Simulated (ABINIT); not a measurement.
GaN (F-43m), treated twice.

Symmetry: F-43m, No. 216, cubic system. The conventional cell has a = 4.507 Å, b = 4.507 Å, c = 4.507 Å, α = 90.00°, β = 90.00°, γ = 90.00°. Nearest to Ga lie 4 N at 1.95 Å. Nearest to N lie 4 Ga at 1.95 Å. Farther neighbours and most contacts between anions are not listed.

```cif
data_structure
_symmetry_space_group_name_H-M 'P 1'
_symmetry_Int_Tables_number 1
_cell_length_a 3.1869
_cell_length_b 3.1869
_cell_length_c 3.1869
_cell_angle_alpha 60.000
_cell_angle_beta 60.000
_cell_angle_gamma 60.000
_cell_volume 22.89
loop_
_atom_site_label
_atom_site_type_symbol
_atom_site_fract_x
_atom_site_fract_y
_atom_site_fract_z
_atom_site_occupancy
Ga1 Ga 0.00000 0.00000 0.00000 1
N2 N 0.75000 0.75000 0.75000 1
```

The cell and positions are those that the Materials Project relaxed with its own functionals (PBE, PBE+U or r2SCAN), kept fixed. This is not the form that GaN usually takes at ambient conditions.

The first (ABINIT, G0W0 on LDA, norm-conserving files, 4×4×4 mesh, 81 bands, screening to 225.9 eV, Godby-Needs plasmon pole) moved the gap on the mesh from 1.75 eV to 2.84 eV.

Q: What gap does the second give (ABINIT, QSGW on LDA, norm-conserving files, 4×4×4 mesh, 81 bands, screening to 225.9 eV, Godby-Needs plasmon pole, carried to self-consistency)?

3.39 eV, that is +0.55 eV from the first. Updating levels and orbitals weakens the screening, and without vertex terms the gap overshoots.

The 4×4×4 mesh is coarse for this cell, which bears on the long-range parts of exchange and screening.

In the updated screening the q = 0 part is built from Kohn-Sham bands under a rigid shift, the other q from the quasiparticle levels.

Wall times in the study that this comes from, which may hold more runs than are used here (ABINIT, LDA, GaN, 2 atoms, cutoff 45 Ha), all on 8 MPI ranks of Arm Neoverse V2, shared host:

| run | k-mesh | bands | screening cutoff | frequencies | runs | wall time |
| --- | --- | --- | --- | --- | --- | --- |
| SCF | 8×8×8 | – | – | – | 1 | 7.1 s |
| states at fixed density | 4×4×4 | 89 | – | – | 1 | 11 s |
| screening | 4×4×4 | 81 | 8.3 Ha | plasmon pole | 1 | 7.1 s |
| G0W0 self-energy | 4×4×4 | 81 | 8.3 Ha | plasmon pole | 1 | 4.4 s |
| QSGW self-energy, one cycle | 4×4×4 | 81 | 8.3 Ha | plasmon pole | 6 | 45 to 50 s each |
| screening, one cycle | 4×4×4 | 81 | 8.3 Ha | plasmon pole | 9 | 2.7 to 6.4 s each |

Each time is that of one step. Some steps read the files of earlier runs, which need not all be listed here.

[Paths, hosts, dates, memory and timing lines, banners, echoed tables and standing remarks are left out of the program output.]

[Logs are printed without paths, hosts, clocks, repeated set-up lines and the standing remarks that a program may print on its own settings, such as how far it seeks lower states.]

[Runs of the session that timed out or met a known fault of the program may be left out.]

[Hosts, paths, dates, database ids (printed as entryN), source tags and the programs' standing remarks are cut or masked in the printed files.]

[G0W0 gaps are taken among the corrected bands and points alone; a level outside them can change the order at an edge.]

[Where the unnamed code stands beside ABINIT at settings called matched, ABINIT's density can come from a denser mesh and the files from another edition; pairs whose starting gaps differed by over 0.03 eV were left out, so agreement reads better than it is.]
